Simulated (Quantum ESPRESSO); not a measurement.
# LiC: band edges, effective masses and transport, part 4 of 7

Wanted: the gap, valleys, effective masses and constant-relaxation-time transport of LiC.

Quantum ESPRESSO 7.5; DFT PBEsol, scalar-relativistic, plane waves, PseudoDojo stringent norm-conserving pseudopotentials.

So far, gap on the ground-state mesh (eV): step 2 (a first look on a coarse mesh) 3.47; step 3 (ground state) 3.43.

### 6. Search between mesh points

An extremum need not lie on a mesh point. Small steps around each candidate give slope and curvature, and a Newton step moves towards the true extremum.

bands.in

```
 &control
  verbosity = 'high'
    calculation='bands',
    prefix='x',
    outdir='./tmp',
    pseudo_dir='./pseudo',
 /
 &system
  nbnd = 17
    ibrav=0,
    nat=4,
    ntyp=2,
    ecutwfc=96.0,
    occupations='fixed',
 /
 &electrons
  diago_full_acc = .true.
  diago_thr_init = 1.0d-9
    conv_thr=1.0d-12,
    mixing_beta=0.7,
    electron_maxstep=100,
 /
ATOMIC_SPECIES
 Li      6.9400  Li.upf
 C      12.0110  C.upf
CELL_PARAMETERS angstrom
    -1.826000000    2.415600000    2.717200000
     1.826000000   -2.415600000    2.717200000
     1.826000000    2.415600000   -2.717200000
ATOMIC_POSITIONS crystal
 Li     0.736000000   0.236000000   0.500000000
 Li     0.264000000   0.764000000   0.500000000
 C      0.126900000   0.000000000   0.126900000
 C      0.873100000   0.000000000   0.873100000
K_POINTS crystal
 19
   0.166666667 -0.166666667  0.333333333 1
   0.145594912 -0.145594912  0.354405088 1
   0.194542313 -0.194542313  0.361208980 1
   0.198022730 -0.135310603  0.301977270 1
   0.171477745 -0.171477745  0.367944372 1
   0.132055628 -0.132055628  0.328522255 1
   0.173938771 -0.129594601  0.326061229 1
   0.129594601 -0.173938771  0.370405399 1
   0.208549810 -0.164205640  0.330872307 1
   0.164205640 -0.208549810  0.375216477 1
   0.187738421 -0.187738421  0.312261579 1
   0.138791020 -0.138791020  0.305457687 1
   0.135310603 -0.198022730  0.364689397 1
   0.161855589 -0.161855589  0.298722294 1
   0.201277706 -0.201277706  0.338144411 1
   0.159394562 -0.203738732  0.340605438 1
   0.203738732 -0.159394562  0.296261268 1
   0.124783523 -0.169127693  0.335794360 1
   0.169127693 -0.124783523  0.291450190 1
```

Started as:

```console
$ OMP_NUM_THREADS=1 mpirun -n 4 pw.x -nk 4 -in bands.in > bands.out
```

Output:

```text
[banner, memory and clock lines left out]
Program PWSCF v.7.5

     Atomic positions and unit cell read from directory:
     ./tmp/x.save/

     Message from routine setup:
     using ibrav=0 with symmetry is DISCOURAGED, use correct ibrav instead

     G-vector sticks info

     bravais-lattice index     =            0
     lattice parameter (alat)  =       7.6883  a.u.
     unit-cell volume          =     323.5221 (a.u.)^3
     number of atoms/cell      =            4
     number of atomic types    =            2
     number of electrons       =        14.00
     number of Kohn-Sham states=           17
     kinetic-energy cutoff     =      96.0000  Ry
     charge density cutoff     =     384.0000  Ry
     Exchange-correlation= PBESOL
                           (   1   4  10   8   0   0   0)

     celldm(1)=   7.688324  celldm(2)=   0.000000  celldm(3)=   0.000000
     celldm(4)=   0.000000  celldm(5)=   0.000000  celldm(6)=   0.000000

     crystal axes: (cart. coord. in units of alat)
               a(1) = (  -0.448816   0.593734   0.667865 )
               a(2) = (   0.448816  -0.593734   0.667865 )
               a(3) = (   0.448816   0.593734  -0.667865 )

     reciprocal axes: (cart. coord. in units 2 pi/alat)
               b(1) = (  0.000000  0.842127  0.748654 )
               b(2) = (  1.114043  0.000000  0.748654 )
               b(3) = (  1.114043  0.842127  0.000000 )

     PseudoPot. # 1 for Li read from file:
     ./pseudo/Li.upf
     Pseudo is Norm-conserving, Zval =  3.0
     Using radial grid of 1944 points,  4 beta functions with:
                l(1) =   0
                l(2) =   0
                l(3) =   1
                l(4) =   1

     PseudoPot. # 2 for C  read from file:
     ./pseudo/C.upf
     Pseudo is Norm-conserving + core correction, Zval =  4.0
     Using radial grid of 1248 points,  4 beta functions with:
                l(1) =   0
                l(2) =   0
                l(3) =   1
                l(4) =   1

     atomic species   valence    mass     pseudopotential
     Li                3.00     6.94000     Li( 1.00)
     C                 4.00    12.01100     C ( 1.00)

      8 Sym. Ops., with inversion, found

   Cartesian axes

     site n.     atom                  positions (alat units)
         1        Li     tau(   1) = (   0.0000000   0.5937344   0.3152324  )
         2        Li     tau(   2) = (   0.4488156   0.0000000   0.3526328  )
         3        C      tau(   3) = (   0.0000000   0.1506898  -0.0000000  )
         4        C      tau(   4) = (   0.0000000   1.0367791  -0.0000000  )

   Crystallographic axes

     site n.     atom                  positions (cryst. coord.)
         1        Li     tau(   1) = (  0.7360000  0.2360000  0.5000000  )
         2        Li     tau(   2) = (  0.2640000  0.7640000  0.5000000  )
         3        C      tau(   3) = (  0.1269000  0.0000000  0.1269000  )
         4        C      tau(   4) = (  0.8731000  0.0000000  0.8731000  )

     number of k points=    19
                       cart. coord. in units 2pi/alat
        k(    1) = (   0.1856739   0.4210637  -0.0000000), wk =   0.1052632
        k(    2) = (   0.2326235   0.4210637   0.0000000), wk =   0.1052632
        k(    3) = (   0.1856739   0.4680134   0.0000000), wk =   0.1052632
        k(    4) = (   0.1856739   0.4210637   0.0469497), wk =   0.1052632
        k(    5) = (   0.2188723   0.4542621   0.0000000), wk =   0.1052632
        k(    6) = (   0.2188723   0.3878652  -0.0000000), wk =   0.1052632
        [...]

                       cryst. coord.
        k(    1) = (   0.1666667  -0.1666667   0.3333333), wk =   0.1052632
        k(    2) = (   0.1455949  -0.1455949   0.3544051), wk =   0.1052632
        k(    3) = (   0.1945423  -0.1945423   0.3612090), wk =   0.1052632
        k(    4) = (   0.1980227  -0.1353106   0.3019773), wk =   0.1052632
        k(    5) = (   0.1714777  -0.1714777   0.3679444), wk =   0.1052632
        k(    6) = (   0.1320556  -0.1320556   0.3285223), wk =   0.1052632
        [...]

     Dense  grid:    41077 G-vectors     FFT dimensions: (  48,  48,  48)

     Dynamical RAM for                 wfc:       1.33 MB

     Dynamical RAM for     wfc (w. buffer):       1.33 MB

     Dynamical RAM for           str. fact:       1.25 MB

     Dynamical RAM for           local pot:       0.00 MB

     Dynamical RAM for          nlocal pot:       2.51 MB

     Dynamical RAM for                qrad:       0.90 MB

     Dynamical RAM for          rho,v,vnew:       4.41 MB

     Dynamical RAM for           G-vectors:       2.66 MB

     Dynamical RAM for          h,s,v(r/c):       0.05 MB

     Dynamical RAM for          <psi|beta>:       0.01 MB

     Dynamical RAM for                 psi:       2.67 MB

     Dynamical RAM for                hpsi:       2.67 MB

     Dynamical RAM for      wfcinit/wfcrot:       2.67 MB

     The potential is recalculated from file :
     ./tmp/x.save/charge-density

     Starting wfcs are   12 randomized atomic wfcs +    5 random wfcs

     Band Structure Calculation
     Davidson diagonalization with overlap

     Computing kpt #:     1  of     5 on this pool

     Computing kpt #:     2  of     5 on this pool

     Computing kpt #:     3  of     5 on this pool

     Computing kpt #:     4  of     5 on this pool

     Computing kpt #:     5  of     5 on this pool

     ethr =  1.00E-09,  avg # of iterations = 28.9

     End of band structure calculation

          k = 0.1857 0.4211-0.0000 (  5140 PWs)   bands (ev):

   -41.8182 -41.7901 -11.2785  -2.7871  -0.7737  -0.3836   0.7548   6.1025
     6.5178   9.1453   9.9721  12.1699  12.9494  14.4316  14.6274  16.9475
    17.7061

          k = 0.2326 0.4211 0.0000 (  5132 PWs)   bands (ev):

   -41.8181 -41.7900 -11.2607  -2.7261  -0.7652  -0.5543   0.7598   5.7193
     6.5087   9.4504  10.2735  12.0805  13.0432  14.3211  14.6522  16.8559
    17.8429

          k = 0.1857 0.4680 0.0000 (  5157 PWs)   bands (ev):

   -41.8169 -41.7912 -11.2565  -2.8491  -0.8824  -0.4489   0.7559   6.1535
     6.8344   9.0478  10.1091  12.4681  12.9851  14.0954  14.3218  17.1609
    17.7686

          k = 0.1857 0.4211 0.0469 (  5145 PWs)   bands (ev):

   -41.8180 -41.7903 -11.2783  -2.7948  -0.7632  -0.3812   0.7489   6.0991
     6.5286   9.1565   9.9819  12.1710  12.9346  14.2037  14.8420  16.9275
    17.6662

     [... levels at further points cut ...]
          k = 0.1857 0.3879 0.0332 (  5131 PWs)   bands (ev):

   -41.8190 -41.7894 -11.2942  -2.7316  -0.6849  -0.3427   0.7236   6.0906
     6.2977   9.2381   9.8661  11.9699  12.9520  14.5266  14.9355  16.7510
    17.5699

     XML data file, pseudopotentials, collected wavefunctions
```

The job ended after 4.2 s (4 MPI ranks of Arm Neoverse V2, shared host; peak memory 0.08 GiB; 16 s of CPU time).

### 7. Locating the extrema

bands.in

```
 &control
  verbosity = 'high'
    calculation='bands',
    prefix='x',
    outdir='./tmp',
    pseudo_dir='./pseudo',
 /
 &system
  nbnd = 17
    ibrav=0,
    nat=4,
    ntyp=2,
    ecutwfc=96.0,
    occupations='fixed',
 /
 &electrons
  diago_full_acc = .true.
  diago_thr_init = 1.0d-9
    conv_thr=1.0d-12,
    mixing_beta=0.7,
    electron_maxstep=100,
 /
ATOMIC_SPECIES
 Li      6.9400  Li.upf
 C      12.0110  C.upf
CELL_PARAMETERS angstrom
    -1.826000000    2.415600000    2.717200000
     1.826000000   -2.415600000    2.717200000
     1.826000000    2.415600000   -2.717200000
ATOMIC_POSITIONS crystal
 Li     0.736000000   0.236000000   0.500000000
 Li     0.264000000   0.764000000   0.500000000
 C      0.126900000   0.000000000   0.126900000
 C      0.873100000   0.000000000   0.873100000
K_POINTS crystal
 19
   0.160259890 -0.160259890  0.370029366 1
   0.153235972 -0.153235972  0.377053284 1
   0.169551772 -0.169551772  0.379321248 1
   0.170711911 -0.149807869  0.359577345 1
   0.161863583 -0.161863583  0.381566379 1
   0.148722877 -0.148722877  0.368425673 1
   0.162683925 -0.147902535  0.367605331 1
   0.147902535 -0.162683925  0.382386721 1
   0.174220938 -0.159439548  0.369209024 1
   0.159439548 -0.174220938  0.383990414 1
   0.167283808 -0.167283808  0.363005448 1
   0.150968008 -0.150968008  0.360737484 1
   0.149807869 -0.170711911  0.380481387 1
   0.158656197 -0.158656197  0.358492353 1
   0.171796903 -0.171796903  0.371633059 1
   0.157835855 -0.172617245  0.372453401 1
   0.172617245 -0.157835855  0.357672011 1
   0.146298842 -0.161080232  0.370849708 1
   0.161080232 -0.146298842  0.356068318 1
```

Output:

```text
[banner, memory and clock lines left out]
Program PWSCF v.7.5

     Atomic positions and unit cell read from directory:
     ./tmp/x.save/

     Message from routine setup:
     using ibrav=0 with symmetry is DISCOURAGED, use correct ibrav instead

     G-vector sticks info

     bravais-lattice index     =            0
     lattice parameter (alat)  =       7.6883  a.u.
     unit-cell volume          =     323.5221 (a.u.)^3
     number of atoms/cell      =            4
     number of atomic types    =            2
     number of electrons       =        14.00
[...]
k = 0.2493 0.4466-0.0000 (  5137 PWs)   bands (ev):

   -41.8174 -41.7905 -11.2432  -2.7353  -0.8158  -0.6476   0.7662   5.6112
[...]
18.0416

          k = 0.2337 0.4622 0.0000 (  5140 PWs)   bands (ev):

[...]
18.0304

          k = 0.2337 0.4466 0.0156 (  5138 PWs)   bands (ev):

[...]
17.9744

     [... levels at further points cut ...]
          k = 0.2337 0.4355 0.0111 (  5140 PWs)   bands (ev):

   -41.8177 -41.7903 -11.2539  -2.7450  -0.7967  -0.5764   0.7651   5.7217
     6.5996   9.4217  10.3352  12.1640  13.0427  14.1964  14.5741  16.9111
    17.9236

     XML data file, pseudopotentials, collected wavefunctions
```

Wall time 4.1 s (4 MPI ranks); peak memory 0.08 GiB.

[end of part 4 of 7]

[Launcher and loader lines and one remark on files are left out of these logs.]

[Logs are printed without paths, hosts, clocks, repeated set-up lines and the standing remarks that a program may print on its own settings, such as how far it seeks lower states.]

[Hosts, paths, dates, database ids (printed as entryN), source tags and the programs' standing remarks are cut or masked in the printed files.]
